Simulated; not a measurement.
# Optical response of a layer of MgVBr2O, part 2 of 2

A sheet has no bulk dielectric constant, so the results for MgVBr2O are given per area.

DFT, PBE+U, plane-wave PAW, default files, scalar-relativistic, independent-particle optical response without local fields.

So far: Starting point; Relaxation.

## (3) Ground state and bands

First the ground state: is it a metal or has it a gap?

This step: DFT, PBE+U, plane-wave PAW, default files, scalar-relativistic, ground state.

The cell differs from the one that the last finished run ended in (c 31.111 → 18.640 Å).

input.yaml

```yaml
crystal:
  lattice:
    - [4.3427508722, -0.0001300395, 0.0]
    - [0.0001740544, 3.9728429759, 0.0]
    - [0.0, 0.0, 18.64]
  atoms:
    - { symbol: Br, position: [8.2336e-06, 0.0001112266, 0.4022344921] }
    - { symbol: Br, position: [1.39024e-05, 0.0001222974, 0.5977655079] }
    - { symbol: V, position: [1.1068e-05, 0.500116762, 0.5], spin: 2.0 }
    - { symbol: Mg, position: [0.500011068, 0.000116762, 0.5] }
    - { symbol: O, position: [0.500011068, 0.500116762, 0.5] }
magnetization:
  spin_polarized: true
kpoints:
  mp_grid: { grid: [6, 7, 1] }
  band_path:
    path:
      - [0.0, 0.0, 0.0]
      - [0.0, -0.5, 0.0]
      - [0.5, -0.5, 0.0]
      - [0.5, 0.0, 0.0]
      - [0.0, 0.0, 0.0]
      - [0.5, -0.5, 0.0]
    npoints: 12
scf:
  occupations: { method: fermi_dirac, width: 0.05 }
  n_extra_bands: 9
hamiltonian:
  xc: pbe
  pseudopotentials: { kind: paw }
  hubbard: [{ species: V, l: d, u_eff: 3.25 }]
output:
  forces: true
  stress: true
  populations: true
  write_bands: true
```

The run is started by

```bash
dft run input.yaml --threads 4 --pin off --max-ram 8192MiB --backend cpu --events-out ev --progress --plain --runs-dir out
```

Numbers of over 12 decimals in the logs are rounded to 6 here.

What it wrote:

```text
Warning: the atoms were moved onto the symmetric positions of the space group found under crystal.symmetry.tolerance 1.0e-5 (fractional; no operation is sought that the atoms, as they stand in a round, miss by more than twice it, and no atom is moved by as much as it), and the run uses the moved positions. Before a round's move an operation carried an atom to 5.04e-5 Å from where it should land, the largest such dist [...]
Warning: 4 symmetry operations that the atoms keep within the bar at which the run's group was sought (crystal.symmetry.tolerance 1.0e-5, or twice it) were not taken beside the 4 unitary ones that the detection took (of a slab, those that keep its plane). If the more symmetric cell is meant, write the vectors of crystal.lattice to more decimals, or, with the positions in fractional coordinates, give it by lengths and [...]
[...]
Crystal: 5 atoms, lattice volume = 321.597 Å³
Basis set: ecut = 420 eV, 6277 PW (Γ), exchange–correlation on 60×54×250 points (8 copies of the dense FFT grid, shifted against one another)
Bands: 31, of which v1, the nominal top of the filled ones, is band 22 counted from 1 (21 counted from 0)
Symmetry: 4 space group operations
[...]
k-points: 22 of 42
[...]
Starting moments: Σ|m| = 2 μB on 1 of 5 sites
[...]
SCF iter   1: F=—  HF=-10974.000459 eV  |F-HF|=—  |Δ(HF+E_count)|=         —  Δρ=3.26e-2 (↑3.26e-2 ↓2.61e-2)  dr2=1.05e1  dr2_m=7.23e-1  M=3.000 μB ∫|m|=3.238 μB  β_m=1.00  ethr=3.10e-3  ⟨swp⟩=12.4  Hψ=8759  notcnv=0  defer=5
[...]
SCF iter  14: F=-10973.286460 eV  HF=-10973.286460 eV  |F-HF|=7.80e-9  |Δ(HF+E_count)|=   7.98e-8  Δρ=2.18e-6 (↑2.18e-6 ↓1.75e-6)  dr2=6.77e-9  dr2_m=9.14e-9  M=3.000 μB ∫|m|=3.143 μB  ethr=5.13e-11  ⟨swp⟩=2.8  Hψ=4731  notcnv=0
SCF 1 converged in 14 iterations: F = -10973.286460 eV  dr2 = 6.77e-9
[...]
NSCF: frozen V_eff on 61 k-points
SCF converged after 14 iterations
Magnetization: 3.0000 μB (23.0000 up, 20.0000 down)
Absolute magnetization: 3.1430 μB (∫|ρ↑−ρ↓|, with the PAW one-centre terms)
[...]
Per-site moments (μB) at R_I (Å): [(-0.010141, 1.111978), (-0.010141, 1.111978), (2.253539, 0.895692), (0.00211492, 0.819399), (0.033379, 0.819399)]
Free energy (F): -10973.286460 eV
[...]
Internal energy: -10973.286460 eV  (E = F + TS)
E sigma→0 (E₀):  -10973.286460 eV
Fermi energy:    -0.212475 eV
[...]
--- Forces (eV/Å), atoms counted from 1 ---
  atom   1  Br     0.00000000    -0.00000000    -0.00074834
  atom   2  Br     0.00000000     0.00000000     0.00074834
  atom   3  V      0.00000000    -0.00000000     0.00000000
  atom   4  Mg     0.00000000     0.00000000     0.00000000
  atom   5  O      0.00000000     0.00000000     0.00000000
  max |Σ_I F_I| component: 1.08e-19 eV/Å
--- Stress (GPa, compression-positive) ---
        0.005131      -0.000207      -0.000000
       -0.000206      -0.022577      -0.000000
       -0.000000      -0.000000       0.001337
  P = ⅓ Tr σ = -0.0054 GPa (-0.054 kbar)
--- Band table (eV; the first three rows and the last of 44) ---
  k-point 0 ↑: bands = [... 18 lower, -3.6302, -3.5186, -3.4160, -3.1227, -2.4856, 1.1128, 1.2494, 1.2605, ... 5 higher]
  k-point 1 ↑: bands = [... 18 lower, -3.9410, -3.3608, -3.1313, -2.9269, -2.5840, 1.0751, 1.2580, 1.5594, ... 5 higher]
  k-point 2 ↑: bands = [... 18 lower, -4.2963, -3.2117, -2.8991, -2.8451, -2.8380, 1.0348, 1.3524, 2.3282, ... 5 higher]
  k-point 21 ↓: bands = [... 18 lower, -4.0858, -3.7289, 2.5249, 2.5947, 2.6246, 3.4435, 3.5320, 3.6811, ... 5 higher]
Occupation matrices written to <dir>
--- Löwdin populations: 5 sites ---
  site symbol       q [e]    m [muB]
     0     Br      7.4245    -0.0186
     1     Br      7.4245    -0.0186
     2      V     12.1393     2.9636
     3     Mg      8.4803     0.0002
     4      O      7.2240     0.0360
  spilling = 0.007148 (of n_electrons = 43.000000)
```

It took 16 s on 4 threads of Arm Neoverse V2, shared host; peak memory 1.1 GiB; 62 s of CPU time.

This step gave:

```
free energy            : -10973.2865 eV
Fermi energy           : -0.2125 eV
gap by band count      : 2.466 eV
magnetization          : 3.000 μB
absolute magnetization : 3.143 μB
site moments           : -0.01014, -0.01014, 2.254, 0.002115, 0.03338 μB
electrons              : 43
symmetry operations    : 4
gap on the k-mesh      : 2.466 eV
gap on the path        : 2.443 eV
```

There is a gap, 2.44 eV on the path, so no carriers' term is needed.

Both spins together. Electronic bands along the path, in eV, zero at the Fermi level; v1 is the highest filled band, c1 the lowest empty one:

```csv
point,v4,v3,v2,v1,c1,c2,c3,c4
Γ,-3.23,-3.20,-2.91,-2.27,1.32,1.44,1.46,1.47
halfway,-2.95,-2.69,-2.67,-2.56,1.23,1.55,2.16,2.29
X,-2.97,-2.90,-2.89,-2.43,1.46,1.57,2.17,2.57
halfway,-3.21,-2.88,-2.29,-1.77,1.48,1.96,2.44,2.65
S,-3.58,-2.87,-1.86,-1.22,1.50,2.21,2.71,2.84
halfway,-3.10,-2.71,-1.81,-1.22,1.29,2.36,2.56,2.69
Y,-2.84,-2.78,-1.73,-1.23,1.49,1.96,2.19,2.41
halfway,-2.87,-2.86,-2.32,-1.81,1.48,1.73,2.06,2.42
Γ,-3.23,-3.20,-2.91,-2.27,1.32,1.44,1.46,1.47
halfway,-2.96,-2.74,-2.33,-1.78,1.25,2.08,2.50,2.54
S,-3.58,-2.87,-1.86,-1.22,1.50,2.21,2.71,2.84
```

## (4) Spectrum

With the density converged, the vertical transitions are summed over the zone.

This step: DFT, PBE+U, plane-wave PAW, default files, scalar-relativistic, independent-particle optical response without local fields.

input.yaml, the sections that differ from step 3:

```yaml
kpoints:
  mp_grid: { grid: [6, 7, 1] }
scf:
  occupations: { method: gaussian, width: 0.02 }
output:
  optics:
    e_range: [0, 15]
    de: 0.05
    sigma: 0.1
    nscf_kmesh: { grid: [10, 10, 1] }
    bands: { spectra_wanted_up_to: 15 }
# crystal, magnetization, hamiltonian: as in step 3
```

What it wrote:

```text
[...]
Crystal: 5 atoms, lattice volume = 321.597 Å³
Basis set: ecut = 420 eV, 6277 PW (Γ)
Bands: 28, of which v1, the nominal top of the filled ones, is band 22 counted from 1 (21 counted from 0)
Symmetry: 4 space group operations
[...]
k-points: 22 of 42
[...]
Starting moments: Σ|m| = 2 μB on 1 of 5 sites
[...]
SCF iter   1: F=—  HF=-10973.998210 eV  |F-HF|=—  |Δ(HF+E_count)|=         —  Δρ=3.28e-2 (↑3.28e-2 ↓2.61e-2)  dr2=1.05e1  dr2_m=7.32e-1  M=3.000 μB ∫|m|=3.237 μB  β_m=1.00  ethr=3.10e-3  ⟨swp⟩=13.2  Hψ=7685  notcnv=0
[...]
SCF iter  17: F=-10973.287095 eV  HF=-10973.287095 eV  |F-HF|=2.00e-11  |Δ(HF+E_count)|=  4.91e-11  Δρ=3.15e-8 (↑3.15e-8 ↓1.72e-8)  dr2=1.64e-12  dr2_m=1.35e-12  M=3.000 μB ∫|m|=3.143 μB  ethr=1.00e-12  ⟨swp⟩=13.2  Hψ=4738  notcnv=0
SCF 1 converged in 17 iterations: F = -10973.287095 eV  dr2 = 1.64e-12
[...]
output.optics: what the bands over the 91 summed would add to eps1, eps2 and the energy-loss function is held between a lower and an upper bound (8 Lanczos steps). eps1, eps2 and their loss function (loss_summed_bands) are given on every row as the summed bands alone make them. Along an axis, on a row where the two bounds hold the loss function to about 1 % of the greater of itself and 0.5 % of |1/eps|, its cell (loss_completed) is given, with the completed eps1 and eps2 that it is formed of (a cell that is left empty reads nan in the table and null in the record). The two bounds hold it so along every axis on all 301 rows up to 15.000 eV. [rest of the remark cut]
SCF converged after 17 iterations
Magnetization: 3.0000 μB (23.0000 up, 20.0000 down)
Absolute magnetization: 3.1429 μB (∫|ρ↑−ρ↓|, with the PAW one-centre terms)
[...]
Per-site moments (μB) at R_I (Å): [(-0.010141, 1.111978), (-0.010141, 1.111978), (2.253562, 0.895692), (0.00211339, 0.819399), (0.033409, 0.819399)]
Free energy (F): -10973.287095 eV
[...]
Internal energy: -10973.287095 eV  (E = F + TS)
E sigma→0 (E₀):  -10973.287095 eV
Fermi energy:    -0.198074 eV
[...]
--- Band table (eV; the first three rows and the last of 44) ---
  k-point 0 ↑: bands = [... 18 lower, -3.6302, -3.5185, -3.4160, -3.1228, -2.4857, 1.1131, 1.2499, 1.2603, ... 2 higher]
  k-point 1 ↑: bands = [... 18 lower, -3.9410, -3.3607, -3.1313, -2.9269, -2.5841, 1.0750, 1.2589, 1.5595, ... 2 higher]
  k-point 2 ↑: bands = [... 18 lower, -4.2963, -3.2116, -2.8992, -2.8452, -2.8381, 1.0347, 1.3534, 2.3283, ... 2 higher]
  k-point 21 ↓: bands = [... 18 lower, -4.0856, -3.7287, 2.5251, 2.5947, 2.6247, 3.4435, 3.5322, 3.6808, ... 2 higher]
Occupation matrices written to <dir>
```

Run time: 2.8 min. Hardware: 4 threads; peak memory 3.2 GiB; 9.4 min of CPU time.

Read-outs, printed or worked out from the files:

```
site moments                                          : -0.01014, -0.01014, 2.254, 0.002113, 0.03341 μB
static polarisability along x                         : 1.428 Å
onset (0.5 % absorbance, or the direct gap if higher) : 4.245 eV
strongest absorbance peak                             : 7.892 eV
peak absorbance                                       : 15.25 %
least direct gap on the mesh                          : 2.514 eV
bands summed                                          : 91
spectra valid up to                                   : 21.01 eV
program's estimate of the k-sum error in Im epsilon   : 0.08 %
electrons in the f-sum                                : 24.74
```

The absorbance of the free sheet has structure finer than the step of the table below, so its rows give means over 0.5 eV, whole bins alone (the curve runs from 0 to 15 eV). Peaks (eV: height): E ∥ x 6.20: 11.7, 7.90: 15.2, 9.10: 11.8, 10.65: 15.0, 12.10: 11.3; E ∥ y 5.65: 9.85, 6.95: 14.8, 7.95: 15.5, 9.55: 12.4, 11.05: 12.8.

Table of absorbance of the free sheet by photon energy; means over each step:

```csv
photon energy (eV),E ∥ x (%),E ∥ y (%)
2.0,0,0
2.5,0.0109,0.00939
3.0,0.00579,0.0573
3.5,8.7e-4,0.0896
4.0,0.125,0.382
4.5,0.704,1.69
5.0,2.82,1.82
5.5,4.40,6.12
6.0,8.73,7.31
6.5,8.94,8.25
7.0,6.70,12.5
7.5,8.47,9.87
8.0,12.8,12.7
8.5,11.2,9.18
9.0,10.2,9.62
9.5,10.2,11.5
10.0,11.1,9.25
10.5,14.5,11.2
11.0,10.3,11.9
11.5,9.69,11.4
12.0,10.2,10.3
12.5,9.68,8.57
13.0,9.55,8.81
13.5,8.56,7.28
14.0,6.55,5.10
14.5,4.90,4.52
```

The Im polarisability per area has structure finer than the step of the table below, so its rows give means over 0.5 eV, whole bins alone (the curve runs from 0 to 15 eV). Peaks (eV: height): E ∥ x 6.20: 3.36, 7.90: 3.60, 9.10: 2.33, 10.40: 2.67; E ∥ y 5.65: 3.05, 6.90: 3.98, 7.95: 3.66, 9.55: 2.35, 11.00: 2.10.

The Im polarisability per area by photon energy; means over each step:

```csv
photon energy (eV),E ∥ x (Å),E ∥ y (Å)
2.0,0,0
2.5,0.00655,0.00556
3.0,0.00313,0.0297
3.5,3.9e-4,0.0403
4.0,0.0474,0.147
4.5,0.249,0.604
5.0,0.908,0.582
5.5,1.32,1.88
6.0,2.52,2.07
6.5,2.39,2.19
7.0,1.62,3.26
7.5,1.94,2.31
8.0,2.92,2.91
8.5,2.35,1.87
9.0,1.98,1.86
9.5,1.88,2.16
10.0,1.97,1.61
10.5,2.57,1.90
11.0,1.65,1.95
11.5,1.47,1.77
12.0,1.50,1.52
12.5,1.35,1.18
13.0,1.28,1.17
13.5,1.09,0.919
14.0,0.792,0.606
14.5,0.559,0.514
```

The Re polarisability per area by photon energy:

```csv
photon energy (eV),E ∥ x (Å),E ∥ y (Å)
0.0,1.43,1.49
0.5,1.43,1.50
1.0,1.45,1.52
1.5,1.48,1.56
2.0,1.53,1.61
2.5,1.61,1.70
3.0,1.69,1.81
3.5,1.85,1.97
4.0,2.14,2.35
4.5,2.28,2.14
5.0,2.73,2.65
5.5,2.60,3.97
6.0,2.63,2.13
6.5,1.20,2.54
7.0,1.08,0.259
7.5,1.63,1.52
8.0,0.205,-0.480
8.5,0.390,0.274
9.0,0.540,0.135
9.5,0.314,0.190
10.0,0.166,-0.240
10.5,-0.309,0.120
11.0,-0.759,-0.298
11.5,-0.575,-0.687
12.0,-0.392,-0.702
12.5,-0.663,-0.898
13.0,-0.850,-0.879
13.5,-0.964,-1.04
14.0,-1.04,-0.908
14.5,-0.830,-0.791
15.0,-0.689,-0.621
```

## (5) Results

| Quantity | Value |
| --- | --- |
| gap on the path | 2.44 eV |
| static polarisability along x | 1.43 Å |
| onset (0.5 % absorbance, or the direct gap if higher) | 4.24 eV |
| strongest absorbance peak | 7.89 eV |
| peak absorbance | 15.3 % |

**Reading.** At this level (PBE+U, independent particles) the MgVBr2O sheet has a static in-plane polarisability of 1.43 Å and absorbs 0.0 % of green light at normal incidence (E ∥ x). The absorbance passes 0.5 % only at 4.24 eV, 1.73 eV above the least direct gap: the lowest transitions are weak or forbidden for this polarisation, or few states take part. In the base run the highest peak of the absorbance is 15.3 % of normally incident light, at 7.89 eV (E ∥ x, up to 15 eV). Excitons and phonon-assisted transitions are missing, and so are local fields. In the base run ε includes the program's bounded estimate of what the bands above those summed add. The magnetic state comes from one start and need not be the lowest. In the base run the cell is 18.6 Å high, and the in-plane polarisability is (ε − 1) times that height over 4π; a run in another cell uses its own height.

[Logs are printed without paths, hosts, clocks, repeated set-up lines and the standing remarks that a program may print on its own settings, such as how far it seeks lower states.]

[Hosts, paths, dates, database ids (printed as entryN), source tags and the programs' standing remarks are cut or masked in the printed files.]
